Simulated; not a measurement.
**InGaSe2 (model structure): what the settings do to the optical spectrum**

Settings are changed, step by step, from a base run on InGaSe2 (model structure). The structure is a model built here, which may or may not match a known phase.

Main program and level: unnamed code; DFT, PBE, plane-wave PAW, default files, scalar-relativistic, independent-particle optical response without local fields.

Most raw output is cut from this account.

### Step 1. The starting structure

The cell holds 4 atoms: 1 In, 2 Se and 1 Ga. Its edges and angles: a = 6.722 Å, b = 3.881 Å, c = 33.707 Å, α = 90.0°, β = 90.0°, γ = 30.0°. The Ga of the upper face replaced by In in a single layer of GaSe. Vacuum lies along c. The height across the vacuum is the one that the program set for its solve, not the one typed.

Coordinates:

```cif
data_structure
_symmetry_space_group_name_H-M 'P 1'
_symmetry_Int_Tables_number 1
_cell_length_a 6.7224
_cell_length_b 3.8812
_cell_length_c 33.7066
_cell_angle_alpha 90.000
_cell_angle_beta 90.000
_cell_angle_gamma 30.000
_cell_volume 439.71
loop_
_atom_site_label
_atom_site_type_symbol
_atom_site_fract_x
_atom_site_fract_y
_atom_site_fract_z
_atom_site_occupancy
In1 In 0.66667 0.00000 0.34394 1
Se2 Se 0.00000 0.00000 0.23471 1
Se3 Se 0.00000 0.00000 0.38166 1
Ga4 Ga 0.66667 0.00000 0.27243 1
```

### Step 2. Relaxation

The structure was built or cut out here, so it is relaxed before any spectrum is computed.

This step: DFT, PBE, plane-wave PAW, default files, scalar-relativistic, relaxation.

Input file input.yaml:

```yaml
crystal:
  lattice:
    - [6.72237547, 0.0, 0.0]
    - [3.36118774, 1.94058264, 0.0]
    - [0.0, 0.0, 20.7757]
  atoms:
    - { symbol: In, position: [0.66666667, 0.0, 0.55801513] }
    - { symbol: Se, position: [0.0, 0.0, 0.38079081] }
    - { symbol: Se, position: [0.0, 0.0, 0.61920919] }
    - { symbol: Ga, position: [0.66666667, 0.0, 0.44198487] }
  periodic: [true, true, false]
kpoints:
  mp_grid: { grid: [13, 13, 1] }
scf:
  occupations: { method: fermi_dirac, width: 0.05 }
hamiltonian:
  xc: pbe
  pseudopotentials: { kind: paw }
output:
  forces: true
  stress: true
relax:
  f_tol: 0.02
  max_steps: 50
  cell: {}
```

Run with:

```sh
> dft run input.yaml --threads 4 --pin off --max-ram 8192MiB --backend cpu --events-out ev --progress --plain --runs-dir out
```

The job ended after 30 s (4 threads of Intel Xeon Platinum 8559C (Emerald Rapids), shared host; peak memory 1 GiB; 1.9 min of CPU time).

With the open boundary the program solves in a cell lengthened to 33.7 Å along the normal; volumes below are of that cell.

Step by step:

```tsv
step	energy less that of the first step (eV)	largest force component (eV/Å)	volume (Å³)
1	0.0000	2.7282	439.71
2	-0.2619	0.7442	448.57
3	-0.3095	0.0744	450.68
4	-0.3107	0.0153	452.24
5	-0.3109	0.0074	453.57
6*	-0.3115	0.0072	453.57
```

Relaxation steps marked * repeat the geometry before them on a plane-wave basis chosen anew for their cell, so energy and pressure can jump there.

The run keeps the 6 symmetry operations that it works with, so distortions that break them were not tested.

```tsv
cell as run	before	after	change
a (Å)	6.722	6.827	+1.6 %
b (Å)	3.881	3.942	+1.6 %
```

The atoms that moved most (Å, along periodic axes as changes of fractional coordinates times the final cell, across vacuum about the mean position):

```tsv
atom	dx	dy	dz	length
Ga4	0.000	0.000	-0.176	0.176
Se3	0.000	0.000	0.141	0.141
In1	0.000	0.000	0.065	0.065
Se2	0.000	0.000	-0.030	0.030
```

The relaxed structure:

```xyz
4
Lattice="6.8275 0.0000 0.0000 3.4137 1.9709 0.0000 0.0000 0.0000 33.7066" Properties=species:S:1:pos:R:3
In    4.5516    0.0000   11.6580
Se    0.0000    0.0000    7.8814
Se    0.0000    0.0000   13.0051
Ga    4.5516    0.0000    9.0070
```

The relaxation ends with a largest force component of 0.0072 eV/Å.

### Step 3. Spectrum

With the density converged, the vertical transitions are summed over the zone.

This step: DFT, PBE, plane-wave PAW, default files, scalar-relativistic, independent-particle optical response without local fields.

Input file input.yaml:

```yaml
crystal:
  lattice:
    - [6.8274674406, -8.8e-09, 0.0]
    - [3.4137337229, 1.970920078, 0.0]
    - [0.0, 0.0, 33.7066174747]
  atoms:
    - { symbol: In, position: [0.6666666667, 0.0, 0.345866942] }
    - { symbol: Se, position: [0.0, 0.0, 0.2338222857] }
    - { symbol: Se, position: [0.0, 0.0, 0.3858317715] }
    - { symbol: Ga, position: [0.6666666667, 0.0, 0.2672161639] }
  periodic: [true, true, false]
kpoints:
  mp_grid: { grid: [13, 13, 1] }
scf:
  occupations: { method: fixed }
hamiltonian:
  xc: pbe
  pseudopotentials: { kind: paw }
output:
  optics:
    e_range: [0, 12]
    de: 0.05
    sigma: 0.1
    nscf_kmesh: { grid: [24, 24, 1] }
    bands: { spectra_wanted_up_to: 12 }
```

The job ended after 2.2 min (4 threads; peak memory 2.9 GiB).

Numbers from this step:

```
static polarisability along x                         : 5.141 Å
onset (0.5 % absorbance, or the direct gap if higher) : 1.642 eV
strongest absorbance peak                             : 3.914 eV
peak absorbance                                       : 33.44 %
least direct gap on the mesh                          : 1.483 eV
bands summed                                          : 82
spectra valid up to                                   : 17.97 eV
program's estimate of the k-sum error in Im epsilon   : 0.05 %
electrons in the f-sum                                : 20.42
```

Table of absorbance of the free sheet, E ∥ x or y by photon energy; read off at these points:

```tsv
photon energy (eV)	absorbance of the free sheet, E ∥ x or y (%)
1.00	0
1.50	0.0480
2.00	0.666
2.50	3.55
3.00	4.27
3.50	10.8
3.90	33.4
4.00	30.2
4.50	18.6
5.00	15.2
5.50	13.6
6.00	20.9
6.50	16.8
7.00	12.6
7.50	9.06
8.00	9.03
8.50	6.00
9.00	7.60
9.50	6.25
10.00	6.49
10.50	5.16
11.00	4.47
11.50	4.00
12.00	3.05
```

The most distinct maxima of the absorbance of the free sheet, E ∥ x or y lie at 3.90 and 6.00 eV, the highest at 3.9 eV. 

### Step 4. Sum at the mesh points, 23×23×1

How good is the plain sum over mesh points?

input.yaml, as its differences from that of step 3:

```diff
@@ -23,3 +23,4 @@
     sigma: 0.1
-    nscf_kmesh: { grid: [24, 24, 1] }
+    nscf_kmesh: { grid: [23, 23, 1] }
+    kdotp_interpolation: "off"
     bands: { spectra_wanted_up_to: 12 }
```

The job ended after 69 s (4 threads; peak memory 2.7 GiB).

Read-outs, printed or worked out from the files:

* spectra valid up to: 17.99 eV
* electrons in the f-sum: 20.40

The sum runs over mesh points 0.14 Å⁻¹ apart with no interpolation, so peaks are partly noise of the mesh and static values carry its error.

The absorbance of the free sheet has structure finer than the step of the table below, so its rows give means over 0.5 eV, whole bins alone (the curve runs from 0 to 12 eV). Peaks (eV: height): base run 3.90: 33.4, 6.00: 20.9; sum at the mesh points, 23×23×1 3.90: 33.8, 4.40: 23.1, 6.00: 21.5.

The runs together. Absorbance of the free sheet against photon energy; means over each step:

```tsv
photon energy (eV)	base run (%)	sum at the mesh points, 23×23×1 (%)
1.0	0	0
1.5	0.210	0.190
2.0	0.827	0.863
2.5	3.41	3.41
3.0	5.21	5.34
3.5	12.4	12.2
4.0	27.0	26.4
4.5	18.9	19.1
5.0	15.8	15.8
5.5	14.1	14.2
6.0	18.9	18.8
6.5	17.1	17.1
7.0	13.0	13.1
7.5	9.34	9.15
8.0	8.39	8.34
8.5	6.62	6.68
9.0	7.64	7.67
9.5	6.78	6.78
10.0	6.39	6.38
10.5	5.10	5.12
11.0	4.43	4.45
11.5	3.93	3.92
```

The static polarisability stays at 5.14 Å and the least direct gap stays at 1.48 eV, in 53 % of the base run's time.

### Step 5. Uniaxial strain, x +2.0 %

Deforming the cell changes overlaps and with them gaps and oscillator strengths.

The cell differs from the one that the last finished run ended in (a 6.827 → 6.964 Å, b 3.942 → 4.001 Å, γ 30.0 → 29.5°).

input.yaml, as its differences from that of step 4:

```diff
@@ -2,4 +2,4 @@
   lattice:
-    - [6.8274674406, -8.8e-09, 0.0]
-    - [3.4137337229, 1.970920078, 0.0]
+    - [6.9640167894, -8.8e-09, 0.0]
+    - [3.4820083973, 1.970920078, 0.0]
     - [0.0, 0.0, 33.7066174747]
@@ -23,4 +23,3 @@
     sigma: 0.1
-    nscf_kmesh: { grid: [23, 23, 1] }
-    kdotp_interpolation: "off"
+    nscf_kmesh: { grid: [24, 24, 1] }
     bands: { spectra_wanted_up_to: 12 }
```

Run time: 0.02 s. Hardware: 4 threads; peak memory 0.046 GiB.

The run ended with an error.

The program's message: “Error: lattice basis is severely non-reduced: shortest translation is 3.9418 Å, but the {-1,0,1}³ search on the as-given basis sees 4.0011 Å — symmetry detection works on the as-given basis, and so do …”

### Step 6. One more variant

In this try the input is made faulty on purpose, to show what that does.

input.yaml, as its differences from that of step 5:

```diff
@@ -2,4 +2,4 @@
   lattice:
-    - [6.9640167894, -8.8e-09, 0.0]
-    - [3.4820083973, 1.970920078, 0.0]
+    - [6.8274674406, -8.8e-09, 0.0]
+    - [3.4137337229, 1.970920078, 0.0]
     - [0.0, 0.0, 33.7066174747]
@@ -15,2 +15,3 @@
   occupations: { method: fixed }
+  max_iter: 60
 hamiltonian:
@@ -25 +26,2 @@
     bands: { spectra_wanted_up_to: 12 }
+    scheme: cold
```

Wall time 0.02 s (4 threads); peak memory 0.029 GiB.

The run ended with an error.

The fault put into the input: cold smearing asked as the line shape (output.optics.scheme = "cold").

The base run's input doesn't have this fault.

### Step 7. Line width, 0.3 eV

The broadening is typed; it stands in for lifetimes and for the finite mesh, and it sets peak heights.

input.yaml, as its differences from that of step 6:

```diff
@@ -15,3 +15,2 @@
   occupations: { method: fixed }
-  max_iter: 60
 hamiltonian:
@@ -23,5 +22,4 @@
     de: 0.05
-    sigma: 0.1
+    sigma: 0.3
     nscf_kmesh: { grid: [24, 24, 1] }
     bands: { spectra_wanted_up_to: 12 }
-    scheme: cold
```

Elapsed: 2.1 min, on 4 threads; peak memory 2.9 GiB; 8 min of CPU time.

Numbers from this step:

```
static polarisability along x                         : 5.154 Å
onset (0.5 % absorbance, or the direct gap if higher) : 1.730 eV
strongest absorbance peak                             : 3.971 eV
peak absorbance                                       : 26.53 %
bands summed                                          : 86
spectra valid up to                                   : 18.20 eV
program's estimate of the k-sum error in Im epsilon   : 0.25 %
electrons in the f-sum                                : 20.66
```

The runs together. The absorbance of the free sheet by photon energy; read off at these points:

```tsv
photon energy (eV)	base run (%)	line width, 0.3 eV (%)
1.00	0	9.6e-4
1.50	0.0480	0.195
2.00	0.666	0.911
2.50	3.55	3.23
3.00	4.27	5.42
3.50	10.8	13.7
3.90	33.4	26.1
4.00	30.2	26.5
4.50	18.6	19.1
5.00	15.2	16.0
5.50	13.6	14.6
6.00	20.9	18.5
6.50	16.8	17.1
7.00	12.6	13.2
7.50	9.06	9.48
8.00	9.03	8.33
8.50	6.00	6.75
9.00	7.60	7.52
9.50	6.25	6.90
10.00	6.49	6.36
10.50	5.16	5.09
11.00	4.47	4.46
11.50	4.00	3.93
12.00	3.05	3.19
```

The static polarisability goes from 5.14 to 5.15 Å, the least direct gap stays at 1.48 eV, the onset goes from 1.64 to 1.73 eV and the strongest peak goes from 3.91 to 3.97 eV, at about the same cost.

### Step 8. Biaxial strain, x +2.0 %, y +2.0 %

How does the response follow a deformation of the cell?

input.yaml, as its differences from that of step 7:

```diff
@@ -2,4 +2,4 @@
   lattice:
-    - [6.8274674406, -8.8e-09, 0.0]
-    - [3.4137337229, 1.970920078, 0.0]
+    - [6.9640167894, -9.0e-09, 0.0]
+    - [3.4820083973, 2.0103384795, 0.0]
     - [0.0, 0.0, 33.7066174747]
@@ -22,3 +22,3 @@
     de: 0.05
-    sigma: 0.3
+    sigma: 0.1
     nscf_kmesh: { grid: [24, 24, 1] }
```

Wall time 2.4 min (4 threads); peak memory 3 GiB; 8.9 min of CPU time.

This step gave:

```
static polarisability along x                         : 5.241 Å
onset (0.5 % absorbance, or the direct gap if higher) : 1.509 eV
strongest absorbance peak                             : 3.807 eV
peak absorbance                                       : 33.68 %
least direct gap on the mesh                          : 1.251 eV
bands summed                                          : 83
spectra valid up to                                   : 17.84 eV
program's estimate of the k-sum error in Im epsilon   : 0.93 %
electrons in the f-sum                                : 20.31
```

The atoms keep their fractional positions in the strained cell; they aren't relaxed.

The runs together. Table of absorbance of the free sheet by photon energy; read off at these points:

```tsv
photon energy (eV)	base run (%)	biaxial strain, x +2.0 %, y +2.0 % (%)
1.000	0	0
1.250	0	0.0108
1.500	0.0480	0.461
1.750	0.707	0.804
2.000	0.666	1.16
2.250	1.86	2.79
2.500	3.55	3.62
2.750	4.12	3.69
3.000	4.27	5.52
3.250	9.19	10.7
3.500	10.8	12.4
3.750	22.9	31.8
3.800	27.7	33.7
3.900	33.4	29.9
4.000	30.2	24.0
4.250	19.7	18.2
4.500	18.6	17.1
4.750	16.9	15.1
5.000	15.2	15.6
5.250	16.0	14.6
5.500	13.6	12.0
5.750	15.2	13.4
6.000	20.9	20.3
6.250	17.6	15.4
6.500	16.8	17.1
6.750	16.6	13.4
7.000	12.6	11.9
7.250	10.8	8.89
7.500	9.06	9.19
7.750	8.86	7.94
8.000	9.03	7.87
8.250	7.00	5.81
8.500	6.00	7.06
8.750	7.68	7.41
9.000	7.60	7.52
9.250	7.77	5.89
9.500	6.25	7.26
9.750	7.54	6.82
10.000	6.49	5.58
10.250	5.05	5.24
10.500	5.16	4.74
10.750	4.57	4.34
11.000	4.47	4.07
11.250	4.27	3.85
11.500	4.00	3.67
11.750	3.54	3.09
12.000	3.05	3.11
```

The static polarisability goes from 5.14 to 5.24 Å, the least direct gap goes from 1.48 to 1.25 eV, the onset goes from 1.64 to 1.51 eV and the strongest peak goes from 3.91 to 3.81 eV, at about the same cost.

### Step 9. Runs side by side

Missteps, static runs and runs along another axis are left out of this table.

Times are for 4 threads of Intel Xeon Platinum 8559C (Emerald Rapids), shared host. Results by setting:

```tsv
no.	run	least direct gap on the mesh (eV)	static polarisability along x (Å)	time	memory (GiB)
1	spectrum	1.483	5.141	2.2 min	2.9
2	sum at the mesh points, 23×23×1 (k not converged)	1.483	5.141	69 s	2.7
3	line width, 0.3 eV	1.483	5.154	2.1 min	2.9
4	biaxial strain, x +2.0 %, y +2.0 %	1.251	5.241	2.4 min	3.0
```

### Step 10. Results

| Property | Result |
| --- | --- |
| static polarisability along x | 5.14 Å |
| onset (0.5 % absorbance, or the direct gap if higher) | 1.64 eV |
| strongest absorbance peak | 3.91 eV |
| peak absorbance | 33.4 % |

The static polarisability, missteps apart, moves most in “biaxial strain, x +2.0 %, y +2.0 %” (+2 %). It changes by under 1 % in “line width, 0.3 eV” and “sum at the mesh points, 23×23×1”. In the base run the highest peak of the absorbance is 33.4 % of normally incident light, at 3.91 eV (E ∥ x, up to 12 eV). Across the runs of step 9 the least direct gap on the mesh runs from 1.25 eV (biaxial strain, x +2.0 %, y +2.0 %) to 1.48 eV (spectrum), while the wall time spans a factor of 2.1. Excitons and phonon-assisted transitions are missing, and so are local fields; PBE gaps are as a rule too small, which pulls the onset down and the polarisability up. In the base run ε includes the program's bounded estimate of what the bands above those summed add. Spin-orbit coupling is left out although heavy atoms are present. In the base run the cell is 33.7 Å high, and the in-plane polarisability is (ε − 1) times that height over 4π; a run in another cell uses its own height. Besides steps told in other documents, this task had 2 steps that the program refused or didn't finish; those not told in a step above aren't shown.

[Logs are printed without paths, hosts, clocks, repeated set-up lines and the standing remarks that a program may print on its own settings, such as how far it seeks lower states.]

[Hosts, paths, dates, database ids (printed as entryN), source tags and the programs' standing remarks are cut or masked in the printed files.]
